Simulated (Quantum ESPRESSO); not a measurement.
Entries from a set of simulations; values are calculated unless marked as measured. Some values are withheld and marked by numbers in brackets.

```json
{"subject": "AlN (F-43m): modes at Γ and the response to a field", "lattice_ang": [[-2.1688, 0.0, 2.1688], [0.0, 2.1688, 2.1688], [-2.1688, 2.1688, 0.0]], "atoms": [["Al", 0.0, 0.0, 0.0], ["N", 0.75, 0.75, 0.75]], "method": "DFT LDA, scalar-relativistic, plane waves, JTH PAW pseudopotentials", "program": "Quantum ESPRESSO 7.5", "settings_of_one_run": "cutoff 60 Ry, 8×8×8 k-mesh, fixed occupations, response threshold 1.00e-18, field response on, q point (0, 0, 0)", "notes": "These are harmonic frequencies at zero temperature: anharmonic shifts and linewidths and thermal expansion are left out. The structure comes from a database and need not be the phase that is stable at ambient conditions.", "results": {"space_group_after_relaxation": "F-43m", "volume_per_atom": "10.2 Å³", "gap_on_the_k_mesh": "3.24 eV", "highest_optical_zone_centre_mode_no_lo_to_term": "668.4 cm⁻¹", "highest_mode_moved_by_the_lo_to_term": "[1]", "mean_high_frequency_dielectric_constant": "4.55", "largest_born_charge_in_size_third_of_the_trace": "2.54 e", "mean_static_dielectric_constant": "8.31", "imaginary_optical_modes_at_the_zone_centre_no_q_mesh_in_this_session": "none"}}
```

Q: Give the missing entries.

[1] highest mode moved by the LO-TO term (AlN): 903.2 cm⁻¹. Along the directions run, the highest mode that the macroscopic field moves lies at 903 cm⁻¹.

Wall times in the study that this comes from, which may hold more runs than are used here (LDA, AlN, 2 atoms, k-mesh 8×8×8), on shared hosts:

| program | run | cutoff | hardware | runs | wall time |
| --- | --- | --- | --- | --- | --- |
| Quantum ESPRESSO's pw.x | SCF | 60 Ry | 4 MPI ranks of Intel Xeon at 2.60GHz (Ice Lake) | 2 | 2.5 to 2.7 s each |
| Quantum ESPRESSO's pw.x | cell relaxation | 72 Ry | 4 MPI ranks of Intel Xeon at 2.60GHz (Ice Lake) | 1 | 6.1 s |
| Quantum ESPRESSO's ph.x | phonons by linear response | 60 Ry | 4 MPI ranks of Intel Xeon at 2.60GHz (Ice Lake) | 1 | 17 s |
| Quantum ESPRESSO's dynmat.x | zone-centre modes, IR and Raman | 60 Ry | 1 thread of Intel Xeon at 2.60GHz (Ice Lake) | 2 | 0.59 s each |

Each time is that of one step. Some steps read the files of earlier runs, which need not all be listed here.

[Host names and launcher messages were left out of these logs when they were recorded.]

[Logs are printed without paths, hosts, clocks, repeated set-up lines and the standing remarks that a program may print on its own settings, such as how far it seeks lower states.]

[Hosts, paths, dates, database ids (printed as entryN), source tags and the programs' standing remarks are cut or masked in the printed files.]
